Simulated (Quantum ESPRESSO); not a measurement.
# Magnetic state of HoIn3 from several starts, part 2 of 2

A self-consistent run ends on one state, which hangs on the start. Several orders of HoIn3 are started in Quantum ESPRESSO and their energies compared.

Quantum ESPRESSO 7.5; PBE with U = 4.8 eV on Ho f (atomic projectors); plane waves with SSSP 1.3 efficiency PBE potentials, no spin-orbit coupling.

So far, absolute magnetization (μB): step 2 (run 1, typed as ferro +) 4.08.

### Step 3. Run 2 (antiferro q=(1/2,1/2,1/2) +−)

This order needs a doubled cell of 8 atoms. The wavevector q is in fractions of the reciprocal vectors of the crystal's primitive cell, as the cells of these inputs are built from it; moments change sign between cells as cos(2π q·R).

pw.in reads:

```
&CONTROL
  calculation = 'scf'
  prefix = 'pwscf'
  outdir = './tmp'
  pseudo_dir = './pseudo'
  disk_io = 'nowf'
/
&SYSTEM
  ibrav = 0
  celldm(1) = 8
  nat = 8
  ntyp = 3
  ecutwfc = 50
  ecutrho = 400
  nbnd = 74
  occupations = 'smearing'
  smearing = 'fd'
  degauss = 0.00999582
  nspin = 2
  starting_magnetization(1) = 0.1905
  starting_magnetization(2) = -0.1905
  starting_magnetization(3) = 0
/
&ELECTRONS
  conv_thr = 1.6d-08
  electron_maxstep = 150
  mixing_beta = 0.3
  diagonalization = 'paro'
/
ATOMIC_SPECIES
Ho1   164.9303 Ho.paw.z_21.atompaw.wentzcovitch.v1.2.upf
Ho2   164.9303 Ho.paw.z_21.atompaw.wentzcovitch.v1.2.upf
In    114.8180 In.pbe-dn-rrkjus_psl.0.2.2.UPF
CELL_PARAMETERS alat
   2.1605238782846    0.0000000000000    0.0000000000000
   1.0802619391423    1.0802619391423    0.0000000000000
   1.0802619391423    0.0000000000000    1.0802619391423
ATOMIC_POSITIONS crystal
Ho1     0.0000000000    0.0000000000    0.0000000000
Ho2     0.5000000000    0.0000000000    0.0000000000
In      0.5000000000    0.5000000000    0.5000000000
In      0.0000000000    0.5000000000    0.5000000000
In      0.0000000000    0.0000000000    0.5000000000
In      0.5000000000    0.0000000000    0.5000000000
In      0.0000000000    0.5000000000    0.0000000000
In      0.5000000000    0.5000000000    0.0000000000
K_POINTS automatic
3 6 6 0 0 0
HUBBARD {atomic}
U Ho1-4f 4.8000
U Ho2-4f 4.8000
```

The run is started by

```console
OMP_NUM_THREADS=1 mpirun -n 4 pw.x -nk 4 -in pw.in > pw.out
```

The program printed:

```text
[banner, memory and clock lines left out]
Program PWSCF v.7.5 starts

     file Ho.paw.z_21.atompaw.wentzcovitch.v1.2.upf: wavefunction(s)  6S 0P 5D 0D 4F 0F renormalized
     file Ho.paw.z_21.atompaw.wentzcovitch.v1.2.upf: wavefunction(s)  6S 0P 5D 0D 4F 0F renormalized
     file In.pbe-dn-rrkjus_psl.0.2.2.UPF: wavefunction(s)  5S renormalized
     Message from routine setup:
     using ibrav=0 with symmetry is DISCOURAGED, use correct ibrav instead

     bravais-lattice index     =            0
     lattice parameter (alat)  =       8.0000  a.u.
     unit-cell volume          =    1290.8839 (a.u.)^3
     number of atoms/cell      =            8
     number of atomic types    =            3
     number of electrons       =       120.00
     number of Kohn-Sham states=           74
     kinetic-energy cutoff     =      50.0000  Ry
     charge density cutoff     =     400.0000  Ry
     scf convergence threshold =      1.6E-08
     mixing beta               =       0.3000
     number of iterations used =            8  plain     mixing
     Exchange-correlation= PBE
                           (   1   4   3   4   0   0   0)
     Hubbard projectors: atomic
     Hubbard parameters of DFT+U (Dudarev formulation) in eV:
     U(Ho1-4f) =  4.8000
     U(Ho2-4f) =  4.8000

     Internal variables: lda_plus_u =T, lda_plus_u_kind = 0

     Internal variables: orbital_resolved =F, hub_pot_fix =F, apply_U = F

     celldm(1)=   8.000000  celldm(2)=   0.000000  celldm(3)=   0.000000
     celldm(4)=   0.000000  celldm(5)=   0.000000  celldm(6)=   0.000000

     crystal axes: (cart. coord. in units of alat)
               a(1) = (   2.160524   0.000000   0.000000 )
               a(2) = (   1.080262   1.080262   0.000000 )
               a(3) = (   1.080262   0.000000   1.080262 )

     reciprocal axes: (cart. coord. in units 2 pi/alat)
               b(1) = (  0.462851 -0.462851 -0.462851 )
               b(2) = (  0.000000  0.925701  0.000000 )
               b(3) = (  0.000000  0.000000  0.925701 )

     PseudoPot. # 1 for Ho read from file:
     Ho.paw.z_21.atompaw.wentzcovitch.v1.2.upf
     Pseudo is Projector augmented-wave + core cor, Zval = 21.0

     PseudoPot. # 2 for Ho read from file:
     Ho.paw.z_21.atompaw.wentzcovitch.v1.2.upf
     Pseudo is Projector augmented-wave + core cor, Zval = 21.0

     PseudoPot. # 3 for In read from file:
     In.pbe-dn-rrkjus_psl.0.2.2.UPF
     Pseudo is Ultrasoft + core correction, Zval = 13.0

     atomic species   valence    mass     pseudopotential
     Ho1              21.00   164.93030     Ho( 1.00)
     Ho2              21.00   164.93030     Ho( 1.00)
     In               13.00   114.81800     In( 1.00)

     Starting magnetic structure
     atomic species   magnetization
     Ho1             0.191
     Ho2            -0.191
     In              0.000

     48 Sym. Ops., with inversion, found

   Cartesian axes

     site n.     atom                  positions (alat units)
         1        Ho1    tau(   1) = (   0.0000000   0.0000000   0.0000000  )
         2        Ho2    tau(   2) = (   1.0802619   0.0000000   0.0000000  )
         3        In     tau(   3) = (   2.1605239   0.5401310   0.5401310  )
         4        In     tau(   4) = (   1.0802619   0.5401310   0.5401310  )
         5        In     tau(   5) = (   0.5401310   0.0000000   0.5401310  )
         6        In     tau(   6) = (   1.6203929   0.0000000   0.5401310  )
         7        In     tau(   7) = (   0.5401310   0.5401310   0.0000000  )
         8        In     tau(   8) = (   1.6203929   0.5401310   0.0000000  )

     number of k points=    10  Fermi-Dirac smearing, width (Ry)=  0.0100
                       cart. coord. in units 2pi/alat
        k(    1) = (   0.0000000   0.0000000   0.0000000), wk =   0.0092593
        k(    2) = (   0.0000000   0.0000000   0.1542836), wk =   0.0555556
        k(    3) = (   0.0000000   0.0000000   0.3085671), wk =   0.0555556
        k(    4) = (   0.0000000   0.0000000  -0.4628507), wk =   0.0277778
        k(    5) = (   0.0000000   0.1542836   0.1542836), wk =   0.1111111
        [... 5 further k-points ...]

     Dense  grid:   174111 G-vectors     FFT dimensions: ( 120,  80,  80)

     Smooth grid:    61719 G-vectors     FFT dimensions: (  80,  60,  60)

     Generating pointlists ...
     new r_m :   0.3151 (alat units)  2.5207 (a.u.) for type    1
     new r_m :   0.3151 (alat units)  2.5207 (a.u.) for type    2
     new r_m :   0.3151 (alat units)  2.5207 (a.u.) for type    3

     Initial potential from superposition of free atoms

     starting charge     119.9691, renormalised to     120.0000

     STARTING HUBBARD OCCUPATIONS:

     =================== HUBBARD OCCUPATIONS ===================
     ------------------------ ATOM    1 ------------------------
     Tr[ns(  1)] (up, down, total) =   7.00000  3.00000 10.00000
     Atomic magnetic moment for atom   1 =   4.00000
     [... lines left out ...]
     ------------------------ ATOM    2 ------------------------
     Tr[ns(  2)] (up, down, total) =   3.00000  7.00000 10.00000
     Atomic magnetic moment for atom   2 =  -4.00000
     [... lines left out ...]
     Number of occupied Hubbard levels =   20.0000

     Atomic wfc used for Hubbard projectors are NOT orthogonalized

     Starting wfcs are  118 randomized atomic wfcs
     Checking if some PAW data can be deallocated...

     Self-consistent Calculation

     iteration #  1     ecut=    50.00 Ry     beta= 0.30
     ParO style diagonalization
     ethr =  1.00E-02,  avg # of iterations =  6.1

     =================== HUBBARD OCCUPATIONS ===================
     ------------------------ ATOM    1 ------------------------
     Tr[ns(  1)] (up, down, total) =   7.01337  6.97126 13.98463
     Atomic magnetic moment for atom   1 =   0.04210
     [... lines left out ...]
     ------------------------ ATOM    2 ------------------------
     Tr[ns(  2)] (up, down, total) =   6.89310  7.01284 13.90594
     Atomic magnetic moment for atom   2 =  -0.11974
     [... lines left out ...]
     Number of occupied Hubbard levels =   27.8906

     total energy              =   -2517.44976099 Ry
     estimated scf accuracy    <      17.23117776 Ry

     total magnetization       =    -0.06 Bohr mag/cell
     absolute magnetization    =     0.71 Bohr mag/cell

     iteration #  2     ecut=    50.00 Ry     beta= 0.30
     ParO style diagonalization
     ethr =  1.00E-02,  avg # of iterations = 14.0

     total energy              =   -2522.60178716 Ry
     estimated scf accuracy    <     195.86624159 Ry

     total magnetization       =    -0.02 Bohr mag/cell
     absolute magnetization    =     0.53 Bohr mag/cell

     [... further iterations left out ...]

     iteration # 39     ecut=    50.00 Ry     beta= 0.30
     ParO style diagonalization
     ethr =  9.46E-10,  avg # of iterations =  7.9

     total energy              =   -2528.19223786 Ry
     estimated scf accuracy    <       0.00000219 Ry

     total magnetization       =    -0.55 Bohr mag/cell
     absolute magnetization    =     7.66 Bohr mag/cell

     iteration # 40     ecut=    50.00 Ry     beta= 0.30
     ParO style diagonalization
     ethr =  9.46E-10,  avg # of iterations =  5.7

     Magnetic moment per site  (integrated on atomic sphere of radius R)
     atom   1 (R=0.315)  charge= 19.2404  magn=  3.5411
     atom   2 (R=0.315)  charge= 19.1114  magn= -4.0064
     atom   3 (R=0.315)  charge= 11.8129  magn= -0.0052
     atom   4 (R=0.315)  charge= 11.8129  magn= -0.0052
     atom   5 (R=0.315)  charge= 11.8129  magn= -0.0052
     atom   6 (R=0.315)  charge= 11.8129  magn= -0.0052
     atom   7 (R=0.315)  charge= 11.8129  magn= -0.0052
     atom   8 (R=0.315)  charge= 11.8129  magn= -0.0052

     End of self-consistent calculation

     =================== HUBBARD OCCUPATIONS ===================
     ------------------------ ATOM    1 ------------------------
     Tr[ns(  1)] (up, down, total) =   7.00493  3.51300 10.51793
     Atomic magnetic moment for atom   1 =   3.49193
     [... lines left out ...]
     ------------------------ ATOM    2 ------------------------
     Tr[ns(  2)] (up, down, total) =   3.07917  7.01475 10.09391
     Atomic magnetic moment for atom   2 =  -3.93558
     [... lines left out ...]
     Number of occupied Hubbard levels =   20.6118

     [... lines left out ...]
     the Fermi energy is    12.8244 ev

!    total energy              =   -2528.19223800 Ry
     estimated scf accuracy    <          8.6E-09 Ry
     smearing contrib. (-TS)   =      -0.05147846 Ry
     internal energy E=F+TS    =   -2528.14075955 Ry

     The total energy is F=E-TS. E is the sum of the following terms:
     one-electron contribution =    -637.91839802 Ry
     hartree contribution      =     406.76130746 Ry
     xc contribution           =    -347.27756666 Ry
     ewald contribution        =    -979.99498056 Ry
     Hubbard energy            =       0.26598388 Ry
     one-center paw contrib.   =    -969.97710565 Ry

     total magnetization       =    -0.56 Bohr mag/cell
     absolute magnetization    =     7.66 Bohr mag/cell

     convergence has been achieved in  40 iterations
```

Wall time 17 min (4 MPI ranks of Arm Neoverse V1, shared host); peak memory 2.5 GiB.

Spin moment in the atom's sphere by atom:

| atom | spin moment in the atom's sphere (μB) |
| --- | --- |
| Ho1 | 3.54 |
| Ho2 | -4.01 |
| In3 | -0.01 |
| In4 | -0.01 |
| In5 | -0.01 |
| In6 | -0.01 |
| In7 | -0.01 |
| In8 | -0.01 |

This step gave:

```yaml
smearing_term_ts: 0.7004 eV
magnetization: -0.556 μB
absolute_magnetization: 7.663 μB
final_state: ferrimagnetic
```

### Step 4. Run 3, typed as antiferro q=(0,1/2,1/2) +−

This order needs a doubled cell of 8 atoms.

pw.in reads:

```
&CONTROL
  calculation = 'scf'
  prefix = 'pwscf'
  outdir = './tmp'
  pseudo_dir = './pseudo'
  disk_io = 'nowf'
/
&SYSTEM
  ibrav = 0
  celldm(1) = 8
  nat = 8
  ntyp = 3
  ecutwfc = 50
  ecutrho = 400
  nbnd = 74
  occupations = 'smearing'
  smearing = 'fd'
  degauss = 0.00999582
  nspin = 2
  starting_magnetization(1) = 0.1905
  starting_magnetization(2) = -0.1905
  starting_magnetization(3) = 0
/
&ELECTRONS
  conv_thr = 1.6d-08
  electron_maxstep = 150
  mixing_beta = 0.3
  diagonalization = 'paro'
/
ATOMIC_SPECIES
Ho1   164.9303 Ho.paw.z_21.atompaw.wentzcovitch.v1.2.upf
Ho2   164.9303 Ho.paw.z_21.atompaw.wentzcovitch.v1.2.upf
In    114.8180 In.pbe-dn-rrkjus_psl.0.2.2.UPF
CELL_PARAMETERS alat
   1.0802619391423    0.0000000000000    0.0000000000000
   0.0000000000000    2.1605238782846    0.0000000000000
   0.0000000000000    1.0802619391423    1.0802619391423
ATOMIC_POSITIONS crystal
Ho1     0.0000000000    0.0000000000    0.0000000000
Ho2     0.0000000000    0.5000000000    0.0000000000
In      0.0000000000    0.0000000000    0.5000000000
In      0.0000000000    0.5000000000    0.5000000000
In      0.5000000000    0.7500000000    0.5000000000
In      0.5000000000    0.2500000000    0.5000000000
In      0.5000000000    0.2500000000    0.0000000000
In      0.5000000000    0.7500000000    0.0000000000
K_POINTS automatic
6 3 6 0 0 0
HUBBARD {atomic}
U Ho1-4f 4.8000
U Ho2-4f 4.8000
```

The program printed:

```text
     [... lines left out ...]
Program PWSCF v.7.5 starts
     [... lines left out ...]
     number of atoms/cell      =            8
     [... lines left out ...]
     number of electrons       =       120.00
     number of Kohn-Sham states=           74
     kinetic-energy cutoff     =      50.0000  Ry
     charge density cutoff     =     400.0000  Ry
     scf convergence threshold =      1.6E-08
     [... lines left out ...]
     16 Sym. Ops., with inversion, found
     [... lines left out ...]
     number of k points=    24  Fermi-Dirac smearing, width (Ry)=  0.0100
     [... lines left out ...]
     iteration # 44     ecut=    50.00 Ry     beta= 0.30
     [... lines left out ...]
[key lines of the parts left out:]
total energy              =   -2528.28962390 Ry
total magnetization       =    -0.60 Bohr mag/cell
```

Wall time 32 min (4 MPI ranks); peak memory 2.8 GiB.

Residual by cycle:

cycle, log10 residual and a bar from the least value:
```
        1        2.4 ##############################
        5        1.3 ########################
        9        2.1 #############################
       12        0.8 #####################
       16        1.0 #######################
       20        1.0 #######################
       24        0.7 #####################
       28       -0.1 #################
       32       -0.8 #############
       35        0.2 ##################
       39       -2.5 ####
       43       -3.1
```

The run was cut off at its time limit.

After 43 cycles the residual stands at 8.0e-4.

### Step 5. Run 4 (antiferro q=(0,0,1/2) +−)

This order needs a doubled cell of 8 atoms.

pw.in reads:

```
&CONTROL
  calculation = 'scf'
  prefix = 'pwscf'
  outdir = './tmp'
  pseudo_dir = './pseudo'
  disk_io = 'nowf'
/
&SYSTEM
  ibrav = 0
  celldm(1) = 8
  nat = 8
  ntyp = 3
  ecutwfc = 50
  ecutrho = 400
  nbnd = 74
  occupations = 'smearing'
  smearing = 'fd'
  degauss = 0.00999582
  nspin = 2
  starting_magnetization(1) = 0.1905
  starting_magnetization(2) = -0.1905
  starting_magnetization(3) = 0
/
&ELECTRONS
  conv_thr = 1.6d-08
  electron_maxstep = 150
  mixing_beta = 0.3
  diagonalization = 'paro'
/
ATOMIC_SPECIES
Ho1   164.9303 Ho.paw.z_21.atompaw.wentzcovitch.v1.2.upf
Ho2   164.9303 Ho.paw.z_21.atompaw.wentzcovitch.v1.2.upf
In    114.8180 In.pbe-dn-rrkjus_psl.0.2.2.UPF
CELL_PARAMETERS alat
   1.0802619391423    0.0000000000000    0.0000000000000
   0.0000000000000    1.0802619391423    0.0000000000000
   0.0000000000000    0.0000000000000    2.1605238782846
ATOMIC_POSITIONS crystal
Ho1     0.0000000000    0.0000000000    0.0000000000
Ho2     0.0000000000    0.0000000000    0.5000000000
In      0.0000000000    0.5000000000    0.2500000000
In      0.0000000000    0.5000000000    0.7500000000
In      0.5000000000    0.0000000000    0.2500000000
In      0.5000000000    0.0000000000    0.7500000000
In      0.5000000000    0.5000000000    0.0000000000
In      0.5000000000    0.5000000000    0.5000000000
K_POINTS automatic
6 6 3 0 0 0
HUBBARD {atomic}
U Ho1-4f 4.8000
U Ho2-4f 4.8000
```

The program printed:

```text
     [... lines left out ...]
Program PWSCF v.7.5 starts
     [... lines left out ...]
     number of atoms/cell      =            8
     [... lines left out ...]
     number of electrons       =       120.00
     number of Kohn-Sham states=           74
     kinetic-energy cutoff     =      50.0000  Ry
     charge density cutoff     =     400.0000  Ry
     scf convergence threshold =      1.6E-08
     [... lines left out ...]
     16 Sym. Ops., with inversion, found
     [... lines left out ...]
     number of k points=    20  Fermi-Dirac smearing, width (Ry)=  0.0100
     [... lines left out ...]
     iteration # 45     ecut=    50.00 Ry     beta= 0.30
     [... lines left out ...]
[key lines of the parts left out:]
total energy              =   -2528.35713944 Ry
total magnetization       =    -0.04 Bohr mag/cell
```

Elapsed: 21 min, on 4 MPI ranks; peak memory 2.6 GiB.

Residual by cycle:

cycle, log10 residual and a bar from the least value:
```
        1        2.4 ##############################
        5        1.3 ##################
        9        1.7 ######################
       13        0.7 ###########
       17        0.7 ############
       21        0.4 #######
       24        0.7 ###########
       28        0.5 #########
       32        0.1 ####
       36        0.3 ######
       40        0.3 ######
       44       -0.3
```

The run was cut off at its time limit.

After 44 cycles the residual stands at 0.53.

### Step 6. Ranking

An order is kept where moments of 0.15 μB or more survive with the typed signs; meshes match where a doubled cell samples the same k points as the first cell.

Ferrimagnetic means that a moment over 0.15 μB on a transition or rare-earth metal, induced ones included, opposes the net moment. Orders:

| start | final state | typed order kept | energy over the lowest (meV a seeded atom) | largest site moment (μB) | net moment (μB a cell of the first run) | mesh matched | CPU time (s) |
| --- | --- | --- | --- | --- | --- | --- | --- |
| ferro + | ferromagnetic | yes | 0 | 4.005 | 4.015 | yes | 1040 |
| antiferro q=(1/2,1/2,1/2) +- | ferrimagnetic | yes | 1635 | 4.006 | 0.2778 | yes | 4110 |

### Step 7. Fillings of the first corrected shells

| start | type | spin | occupation numbers |
| --- | --- | --- | --- |
| ferro + | Ho | up | 1.002 1.002 1.002 1.002 1.002 1.002 1.002 |
| ferro + | Ho | down | 0.004 0.026 0.026 0.026 1.000 1.000 1.000 |
| antiferro q=(1/2,1/2,1/2) +- | Ho1 | up | 1.000 1.000 1.000 1.001 1.001 1.001 1.002 |
| antiferro q=(1/2,1/2,1/2) +- | Ho1 | down | 0.002 0.556 0.556 0.556 0.615 0.615 0.615 |
| antiferro q=(1/2,1/2,1/2) +- | Ho2 | up | 0.005 0.024 0.024 0.024 1.000 1.000 1.000 |
| antiferro q=(1/2,1/2,1/2) +- | Ho2 | down | 1.002 1.002 1.002 1.002 1.002 1.002 1.002 |

### Step 8. What came out

| Quantity | Value |
| --- | --- |
| moments, largest by run | 4.00, 4.01 μB |
| spread of the energies of the runs with moments | 1635 meV a seeded atom |

What this shows: Under a U these runs seem to end in unlike orbital states: the fillings of their corrected shells differ, or their energies lie too far apart for exchange alone. The differences are then no exchange energies, and the ranking says little of the magnetic order. Seeding all runs from one set of occupation matrices is the usual remedy. Open 4f shells have many stationary orbital fillings, so the state need not be the lowest, and spin-only moments miss the orbital part. Energies are free energies at an electronic temperature of 1580 K, which lowers moments and differences where the moments are itinerant.

[Logs and program files are shortened in this print: banners, set-up blocks, solver, clock and traceback lines can be left out without a mark of their own.]

[Logs are printed without paths, hosts, clocks, repeated set-up lines and the standing remarks that a program may print on its own settings, such as how far it seeks lower states.]

[Hosts, paths, dates, database ids (printed as entryN), source tags and the programs' standing remarks are cut or masked in the printed files.]

[Where a cell is said to come from a database of computed structures, the database is the Materials Project.]
